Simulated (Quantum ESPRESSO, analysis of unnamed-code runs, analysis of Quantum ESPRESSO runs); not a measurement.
## Charge-transition level of the Co on the Ga site in GaAs (LDA) (Quantum ESPRESSO)

Aim: the charge-transition level of the Co on the Ga site in GaAs, to be set beside the measurement. Set-up: LDA, GBRV 1.5 LDA, 32-site cell, LDA lattice, k: the single point 1/4 1/4 1/4 then 2x2x2 shifted, dielectric constants 10.9 and 12.9 (handbook). The model is a cell of 32 host atoms with 1 Ga taken out and 1 Co put in. The level is the Fermi energy at which two charge states have equal formation energy, after a correction for the images of the charge. A local or semilocal functional is the cheapest first rung.

**The experiment.** (0/-1) level above the valence-band top: 0.16 eV (quoted in “First-principles investigation of the assumptions underlying model-Hamiltonian approaches to ferromagnetism of 3d impurities in III-V semiconductors”, 2004, Priya Mahadevan and Alex Zunger, quoting earlier work (2003)). The runs below try to reproduce this.

Program: Quantum ESPRESSO 7.5. Level of theory: Quantum ESPRESSO plane-wave DFT, LDA, GBRV 1.5 LDA potentials; relaxation of all atoms of a defect supercell. Results are calculated unless marked as measured.

Report form: the programs' logs are mostly left out.

## (1) The structure

The cell holds 32 atoms: 15 Ga, 1 Co and 16 As. Cell: a = 9.704 Å, b = 9.704 Å, c = 9.704 Å, α = 109.5°, β = 109.5°, γ = 109.5°. It derives from GaAs (space group F-43m). Nearest the centre at fractional (0.250, 0.500, 0.250): Co7 at 0.05 Å, As22 at 2.40 Å, As28 at 2.41 Å, As23 at 2.45 Å, As19 at 2.47 Å, Ga4 at 3.91 Å, Ga1 at 3.92 Å, Ga3 at 3.92 Å.

The host's primitive cell comes from a first run (Quantum ESPRESSO plane-wave DFT, LDA, GBRV 1.5 LDA potentials; relaxation of cell and atoms of a defect-free cell): vectors of 3.961, 3.961 and 3.961 Å. That is 21.98 Å³ an atom, 2.7 % under the diffraction cell's volume. The supercell is built on it.

## (2) Relaxation, charge 0

Every later number rests on the structure around the defect, so the atoms are relaxed at the host's lattice first.

pw.in

```
&CONTROL
  calculation = 'relax'
  prefix = 'pwscf'
  outdir = './tmp'
  pseudo_dir = './pseudo'
  tprnfor = .true.
  disk_io = 'low'
  nstep = 70
  forc_conv_thr = 0.00078
  etot_conv_thr = 0.0001
/
&SYSTEM
  ibrav = 0
  nat = 32
  ntyp = 3
  ecutwfc = 45
  ecutrho = 360
  nbnd = 197
  occupations = 'smearing'
  smearing = 'fd'
  degauss = 0.00073499
  nspin = 2
  starting_magnetization(1) = 0.0263
  starting_magnetization(2) = 0.0294
  starting_magnetization(3) = 0.1
  tot_magnetization = 4
  nosym = .true.
/
&ELECTRONS
  conv_thr = 3d-08
  electron_maxstep = 100
  mixing_beta = 0.3
/
&IONS
  ion_dynamics = 'bfgs'
/
ATOMIC_SPECIES
Ga    69.7230 ga_lda_v1.4.uspp.F.UPF
Co    58.9332 co_lda_v1.2.uspp.F.UPF
As    74.9216 as_lda_v1.uspp.F.UPF
CELL_PARAMETERS angstrom
  -5.6024042237    5.6024042237   -5.6024042237
   5.6024042237    5.6024042237    5.6024042237
   5.6024042237   -5.6024042237   -5.6024042237
ATOMIC_POSITIONS crystal
Ga    -0.0004757949    0.0051415613    0.0007329249
Ga     0.0033070448    0.2493126331    0.7470800220
Ga     0.0057077565    0.5034118195    0.5009057013
Ga     0.0017892730    0.7456969885    0.2497962618
Ga     0.2487146820   -0.0046923864    0.7447103229
Ga     0.2495066023    0.2455981659    0.4950454208
Co     0.2467551795    0.4962890917    0.2516379260
Ga     0.2555997029    0.7508032105    0.0035842204
[... 20 atom lines left out ...]
As     0.7449694946   -0.0057606876   -0.0030339132
As     0.7518672710    0.2544588165    0.7557390850
As     0.7521751678    0.4993399113    0.5050526745
As     0.7536644603    0.7562613379    0.2537096206
K_POINTS crystal
1
0.25 0.25 0.25 1.0
```

On the command line:

```console
OMP_NUM_THREADS=1 mpirun -n 4 pw.x -in pw.in > pw.out
```

It took 54 min on 4 MPI ranks of Arm Neoverse V1, shared host; peak memory 2.9 GiB; 3.6 h of CPU time.

The steps of the relaxation:

| step | energy less that of the first step (eV) |
| --- | --- |
| 0 | 0.0000 |
| 1 | -0.2806 |
| 2 | -0.4665 |
| 3 | -0.6050 |
| 4 | -0.6411 |
| 5 | -0.6565 |
| 6 | -0.6756 |
| 7 | -0.6825 |
| 8 | -0.6841 |
| 9 | -0.6856 |
| 10 | -0.6866 |
| 11 | -0.6874 |
| 12 | -0.6883 |
| 13 | -0.6891 |
| 14 | -0.6895 |

The atoms that moved most (Å):

| atom | dx | dy | dz | length |
| --- | --- | --- | --- | --- |
| As19 | -0.101 | 0.117 | -0.091 | 0.179 |
| As23 | 0.123 | -0.086 | -0.061 | 0.162 |
| As28 | -0.024 | -0.091 | 0.073 | 0.119 |
| As22 | 0.098 | 0.026 | 0.057 | 0.116 |
| Ga11 | 0.045 | -0.063 | 0.015 | 0.079 |
| Ga12 | -0.048 | 0.056 | 0.000 | 0.073 |
| Ga16 | 0.003 | -0.062 | 0.037 | 0.072 |
| Ga2 | 0.059 | -0.005 | -0.019 | 0.062 |

Final coordinates:

```xyz
32
Lattice="-5.6024 5.6024 -5.6024 5.6024 5.6024 5.6024 5.6024 -5.6024 -5.6024" Properties=species:S:1:pos:R:3 pbc="T T T"
Ga    0.0209    0.0170   -0.0262
Ga    5.6224   -2.7753   -2.8263
Ga    5.5875    0.0178    0.0188
Ga    5.5863    2.7782    2.7750
Ga    2.8087   -2.8027   -5.6108
Ga    2.7794    0.0130   -2.7871
Co    2.8021    2.8015   -0.0046
Ga    2.7839    5.5823    2.7780
Ga   -0.0137   -0.0173   -5.6333
Ga    0.0247    2.7760   -2.7851
Ga    0.0217    5.5833    0.0166
Ga    5.5833    2.8193   -2.7850
Ga   -2.7997    2.7994   -5.6047
Ga   -2.7765    5.6221   -2.8283
Ga    2.8045    2.7992   -5.6073
Ga    2.8248    5.5803   -2.7863
As    4.2101   -4.2044   -4.2042
As    4.2037   -1.3950   -1.4039
As    4.1290    1.4769    1.3170
As    4.2061    4.2013    4.1910
As    1.3964   -1.4024   -4.2104
As    1.4808    1.4715   -1.3284
As    1.4798    4.1280    1.3197
As    7.0014    1.3977   -1.4064
As   -1.3932    1.3933   -4.2060
As   -1.3909    4.2035   -1.4098
As    4.2041    1.3951   -4.1983
As    4.1294    4.1250   -1.3287
As   -4.2023    4.2055   -4.2033
As    1.4025    1.4023   -7.0185
As    1.4016    4.2005   -4.1996
As    1.4014    6.9967   -1.4074
```

Neighbours of Co7 at the end:

| atom | distance (Å) |
| --- | --- |
| As23 | 2.294 |
| As19 | 2.294 |
| As28 | 2.295 |
| As22 | 2.295 |
| Ga10 | 3.930 |
| Ga16 | 3.932 |
| Ga14 | 3.932 |
| Ga12 | 3.933 |
| Ga11 | 3.933 |
| Ga2 | 3.934 |
| Ga8 | 3.934 |
| Ga4 | 3.934 |
| Ga1 | 3.936 |
| Ga3 | 3.938 |
| Ga9 | 3.939 |
| Ga6 | 3.939 |

This step gave:

```
total moment                          : 4.000 μB
integral of the absolute spin density : 4.011 μB
```

First to last step the energy falls by 0.689 eV; the largest move, 0.18 Å, is that of As19. Judged within 0.08 Å, the space group went from P1 to I-43m.

## (3) Single point, charge 0

The relaxed structure is kept, and the final numbers are taken at the final level and k-points.

This step: Quantum ESPRESSO plane-wave DFT, LDA, GBRV 1.5 LDA potentials; single point of a defect supercell.

pw.in

```
&CONTROL
  calculation = 'scf'
  prefix = 'pwscf'
  outdir = './tmp'
  pseudo_dir = './pseudo'
  tprnfor = .true.
  disk_io = 'low'
/
&SYSTEM
  ibrav = 0
  nat = 32
  ntyp = 3
  ecutwfc = 45
  ecutrho = 360
  nbnd = 197
  occupations = 'smearing'
  smearing = 'fd'
  degauss = 0.00073499
  nspin = 2
  starting_magnetization(1) = 0.0263
  starting_magnetization(2) = 0.0294
  starting_magnetization(3) = 0.1
  tot_magnetization = 4
  nosym = .true.
/
&ELECTRONS
  conv_thr = 3d-08
  electron_maxstep = 100
  mixing_beta = 0.3
/
ATOMIC_SPECIES
Ga    69.7230 ga_lda_v1.4.uspp.F.UPF
Co    58.9332 co_lda_v1.2.uspp.F.UPF
As    74.9216 as_lda_v1.uspp.F.UPF
CELL_PARAMETERS angstrom
  -5.6024042237    5.6024042237   -5.6024042237
   5.6024042237    5.6024042237    5.6024042237
   5.6024042237   -5.6024042237   -5.6024042237
ATOMIC_POSITIONS crystal
Ga     0.0038541310    0.0033775563    0.0042014286
Ga     0.0045516163    0.2540988976    0.7540239846
[... 1 atom line left out ...]
Ga     0.0002840331    0.7465073322    0.2509041683
[... 2 atom lines left out ...]
Co     0.2504452775    0.5001118359    0.2504952268
Ga     0.2502726047    0.7466596534    0.0005289155
[... 1 atom line left out ...]
Ga     0.4963114876    0.2499540906    0.2507650189
Ga     0.4968134844    0.5002368054    0.0004588402
[... 2 atom lines left out ...]
Ga     0.7541791951    0.2539704061    0.0046252011
[... 4 atom lines left out ...]
As     0.0142726559    0.5003122539    0.2509584507
[... 2 atom lines left out ...]
As     0.2498782651    0.2634837176    0.2507111169
As     0.2506357853    0.5004830230    0.0142895442
[... 4 atom lines left out ...]
As     0.4867209125    0.7366847804    0.4871213686
[... 3 atom lines left out ...]
As     0.7500406985    0.7495039181    0.2506715975
K_POINTS automatic
2 2 2 1 1 1
```

pp_potential.in

```
&INPUTPP
  prefix = 'pwscf'
  outdir = './tmp'
  filplot = 'potential.dat'
  plot_num = 11
/
&PLOT
  nfile = 1
  filepp(1) = 'potential.dat'
  iflag = 3
  output_format = 6
  fileout = 'potential.cube'
/
```

On the command line:

```console
OMP_NUM_THREADS=1 mpirun -n 4 pw.x -nk 2 -in pw.in > pw.out
OMP_NUM_THREADS=1 mpirun -n 4 pp.x -in pp_potential.in > pp_potential.out
```

Elapsed: 19 min, on 4 MPI ranks; peak memory 3.8 GiB.

Read from the output:

- total moment: 4.000 μB
- integral of the absolute spin density: 4.006 μB

## (4) Relaxation, charge −1

pw.in

```
&CONTROL
  calculation = 'relax'
  prefix = 'pwscf'
  outdir = './tmp'
  pseudo_dir = './pseudo'
  tprnfor = .true.
  disk_io = 'low'
  nstep = 70
  forc_conv_thr = 0.00078
  etot_conv_thr = 0.0001
/
&SYSTEM
  ibrav = 0
  nat = 32
  ntyp = 3
  ecutwfc = 45
  ecutrho = 360
  nbnd = 197
  occupations = 'smearing'
  smearing = 'fd'
  degauss = 0.00073499
  nspin = 2
  starting_magnetization(1) = 0.0263
  starting_magnetization(2) = 0.0294
  starting_magnetization(3) = 0.1
  tot_magnetization = 3
  tot_charge = -1
  nosym = .true.
/
&ELECTRONS
  conv_thr = 3d-08
  electron_maxstep = 100
  mixing_beta = 0.3
/
&IONS
  ion_dynamics = 'bfgs'
/
ATOMIC_SPECIES
Ga    69.7230 ga_lda_v1.4.uspp.F.UPF
Co    58.9332 co_lda_v1.2.uspp.F.UPF
As    74.9216 as_lda_v1.uspp.F.UPF
CELL_PARAMETERS angstrom
  -5.6024042237    5.6024042237   -5.6024042237
   5.6024042237    5.6024042237    5.6024042237
   5.6024042237   -5.6024042237   -5.6024042237
ATOMIC_POSITIONS crystal
Ga    -0.0004757949    0.0051415613    0.0007329249
Ga     0.0033070448    0.2493126331    0.7470800220
Ga     0.0057077565    0.5034118195    0.5009057013
Ga     0.0017892730    0.7456969885    0.2497962618
[... 1 atom line left out ...]
Ga     0.2495066023    0.2455981659    0.4950454208
Co     0.2467551795    0.4962890917    0.2516379260
Ga     0.2555997029    0.7508032105    0.0035842204
[... 1 atom line left out ...]
Ga     0.4961016070    0.2462553188    0.2511337638
[... 3 atom lines left out ...]
Ga     0.7539450865    0.2513851312    0.0057601810
[... 4 atom lines left out ...]
As    -0.0043045116    0.4989028888    0.2518337613
[... 2 atom lines left out ...]
As     0.2526484592    0.2523996555    0.2471169556
As     0.2529152114    0.4971698407   -0.0021029703
[... 4 atom lines left out ...]
As     0.5013962416    0.7469831627    0.4958565823
[... 3 atom lines left out ...]
As     0.7536644603    0.7562613379    0.2537096206
K_POINTS crystal
1
0.25 0.25 0.25 1.0
```

On the command line:

```console
OMP_NUM_THREADS=1 mpirun -n 4 pw.x -in pw.in > pw.out
```

Elapsed: 53 min, on 4 MPI ranks; peak memory 2.9 GiB.

The steps of the relaxation:

| step | energy less that of the first step (eV) |
| --- | --- |
| 0 | 0.0000 |
| 1 | -0.2922 |
| 2 | -0.4891 |
| 3 | -0.6419 |
| 4 | -0.6860 |
| 5 | -0.7036 |
| 6 | -0.7253 |
| 7 | -0.7309 |
| 8 | -0.7322 |
| 9 | -0.7335 |
| 10 | -0.7348 |
| 11 | -0.7355 |
| 12 | -0.7364 |
| 13 | -0.7373 |
| 14 | -0.7377 |

The atoms that moved most (Å):

| atom | dx | dy | dz | length |
| --- | --- | --- | --- | --- |
| As19 | -0.104 | 0.120 | -0.094 | 0.184 |
| As23 | 0.126 | -0.089 | -0.063 | 0.166 |
| As28 | -0.027 | -0.094 | 0.076 | 0.124 |
| As22 | 0.100 | 0.029 | 0.060 | 0.121 |
| Ga11 | 0.050 | -0.068 | 0.024 | 0.088 |
| Ga12 | -0.052 | 0.065 | 0.004 | 0.084 |
| Ga16 | 0.012 | -0.067 | 0.041 | 0.080 |
| Ga2 | 0.063 | 0.004 | -0.024 | 0.068 |

Final coordinates:

```
CELL_PARAMETERS angstrom
-5.60240 5.60240 -5.60240
5.60240 5.60240 5.60240
5.60240 -5.60240 -5.60240
ATOMIC_POSITIONS crystal
Ga 0.00508 0.00421 0.00541
Ga 0.00576 0.25529 0.75484
Ga 0.99955 0.50028 0.49577
Ga 0.99984 0.74530 0.25089
Ga 0.25058 0.00057 0.75140
Ga 0.24993 0.24880 0.49561
Co 0.25050 0.50014 0.25053
Ga 0.25031 0.74551 0.00014
Ga 0.50164 0.99643 0.50196
Ga 0.49505 0.24946 0.25069
Ga 0.49560 0.50027 0.00010
Ga 0.50062 0.75033 0.74605
Ga 0.75003 0.99994 0.25034
Ga 0.75499 0.25520 0.00585
Ga 0.75026 0.50008 0.75074
Ga 0.74585 0.75051 0.50117
As 0.00002 0.00089 0.75133
As 0.00112 0.25099 0.50040
As 0.01474 0.50034 0.25092
As 0.00124 0.75025 0.00163
As 0.25057 0.99899 0.50001
As 0.24991 0.26398 0.25073
As 0.25060 0.50049 0.01472
As 0.25028 0.74932 0.74998
As 0.49940 0.99959 0.25105
As 0.50088 0.25135 0.00200
As 0.49889 0.49972 0.74954
As 0.48626 0.73621 0.48666
As 0.75089 0.00072 0.00022
As 0.75197 0.25042 0.75198
As 0.74928 0.49994 0.49955
As 0.74960 0.74914 0.25067
```

Neighbours of Co7 at the end:

| atom | distance (Å) |
| --- | --- |
| As23 | 2.290 |
| As19 | 2.290 |
| As28 | 2.290 |
| As22 | 2.290 |
| Ga10 | 3.924 |
| Ga16 | 3.925 |
| Ga14 | 3.926 |
| Ga12 | 3.926 |
| Ga11 | 3.926 |
| Ga2 | 3.927 |
| Ga8 | 3.928 |
| Ga4 | 3.929 |
| Ga1 | 3.929 |
| Ga3 | 3.932 |
| Ga9 | 3.932 |
| Ga6 | 3.933 |

Numbers from this step:

| Quantity | Value |
| --- | --- |
| total moment | 3.000 μB |
| integral of the absolute spin density | 3.043 μB |

First to last step the energy falls by 0.738 eV; the largest move, 0.18 Å, is that of As19. Judged within 0.08 Å, the space group went from P1 to I-43m.

## (5) Single point, charge −1

This step: Quantum ESPRESSO plane-wave DFT, LDA, GBRV 1.5 LDA potentials; single point of a defect supercell.

pw.in

```
&CONTROL
  calculation = 'scf'
  prefix = 'pwscf'
  outdir = './tmp'
  pseudo_dir = './pseudo'
  tprnfor = .true.
  disk_io = 'low'
/
&SYSTEM
  ibrav = 0
  nat = 32
  ntyp = 3
  ecutwfc = 45
  ecutrho = 360
  nbnd = 197
  occupations = 'smearing'
  smearing = 'fd'
  degauss = 0.00073499
  nspin = 2
  starting_magnetization(1) = 0.0263
  starting_magnetization(2) = 0.0294
  starting_magnetization(3) = 0.1
  tot_magnetization = 3
  tot_charge = -1
  nosym = .true.
/
&ELECTRONS
  conv_thr = 3d-08
  electron_maxstep = 100
  mixing_beta = 0.3
/
ATOMIC_SPECIES
Ga    69.7230 ga_lda_v1.4.uspp.F.UPF
Co    58.9332 co_lda_v1.2.uspp.F.UPF
As    74.9216 as_lda_v1.uspp.F.UPF
CELL_PARAMETERS angstrom
  -5.6024042237    5.6024042237   -5.6024042237
   5.6024042237    5.6024042237    5.6024042237
   5.6024042237   -5.6024042237   -5.6024042237
ATOMIC_POSITIONS crystal
Ga     0.0050755192    0.0042098504    0.0054130371
Ga     0.0057616803    0.2552859484    0.7548438109
[... 1 atom line left out ...]
Ga    -0.0001556721    0.7453007543    0.2508935166
[... 2 atom lines left out ...]
Co     0.2505035767    0.5001362109    0.2505254735
Ga     0.2503083890    0.7455139825    0.0001416976
[... 1 atom line left out ...]
Ga     0.4950502280    0.2494620122    0.2506885114
Ga     0.4956012372    0.5002728630    0.0000980340
[... 2 atom lines left out ...]
Ga     0.7549893820    0.2551981085    0.0058474987
[... 4 atom lines left out ...]
As     0.0147417744    0.5003375300    0.2509212365
[... 2 atom lines left out ...]
As     0.2499136865    0.2639774133    0.2507297169
As     0.2506032525    0.5004903441    0.0147228062
[... 4 atom lines left out ...]
As     0.4862596764    0.7362137745    0.4866553009
[... 3 atom lines left out ...]
As     0.7495977700    0.7491398502    0.2506686364
K_POINTS automatic
2 2 2 1 1 1
```

pp_potential.in is that of step 3.

On the command line:

```console
OMP_NUM_THREADS=1 mpirun -n 4 pw.x -nk 2 -in pw.in > pw.out
OMP_NUM_THREADS=1 mpirun -n 4 pp.x -in pp_potential.in > pp_potential.out
```

Run time: 19 min. Hardware: 4 MPI ranks; peak memory 3.8 GiB.

Read from the output:

```
total moment                          : 3.000 μB
integral of the absolute spin density : 3.011 μB
```

## (6) Charge-transition levels

Analysis of the runs above: levels from Quantum ESPRESSO plane-wave DFT, LDA, GBRV 1.5 LDA potentials energies with an image-charge correction aligned at atomic sites (own code after Kumagai and Oba).

It gives:

```yaml
gap: 0.4953 eV
```

## (7) Results

* static dielectric constant used: 12.9
* band gap of the host: 0.50 eV
* (0/-1) level above the valence-band top: -0.17 eV

In words: (0/-1) level above the valence-band top: computed -0.17 eV, measured 0.16 eV; 0.33 eV below the measurement. The computed level lies at or beyond a band edge, so this set-up gives no level clear of the bands. The level is counted in a gap of 0.50 eV, and the correction is screened by a dielectric constant of 12.9 from a handbook. Levels hang on the band edges, which semilocal functionals place too close together. The total moment is locked at the high-spin value, which doesn't force the spin onto the d shell; spin-orbit coupling, which lowers the gap of these hosts' heavier members, is left out. Limits: the total moment of each charge state is locked at an assumed value.

[Logs are printed without paths, hosts, clocks, repeated set-up lines and the standing remarks that a program may print on its own settings, such as how far it seeks lower states.]

[Hosts, paths, dates, database ids (printed as entryN), source tags and the programs' standing remarks are cut or masked in the printed files.]

[For some hosts the program warned that the k-mesh of the response run may be too coarse for force constants and the static dielectric constant; such warnings are not shown here.]
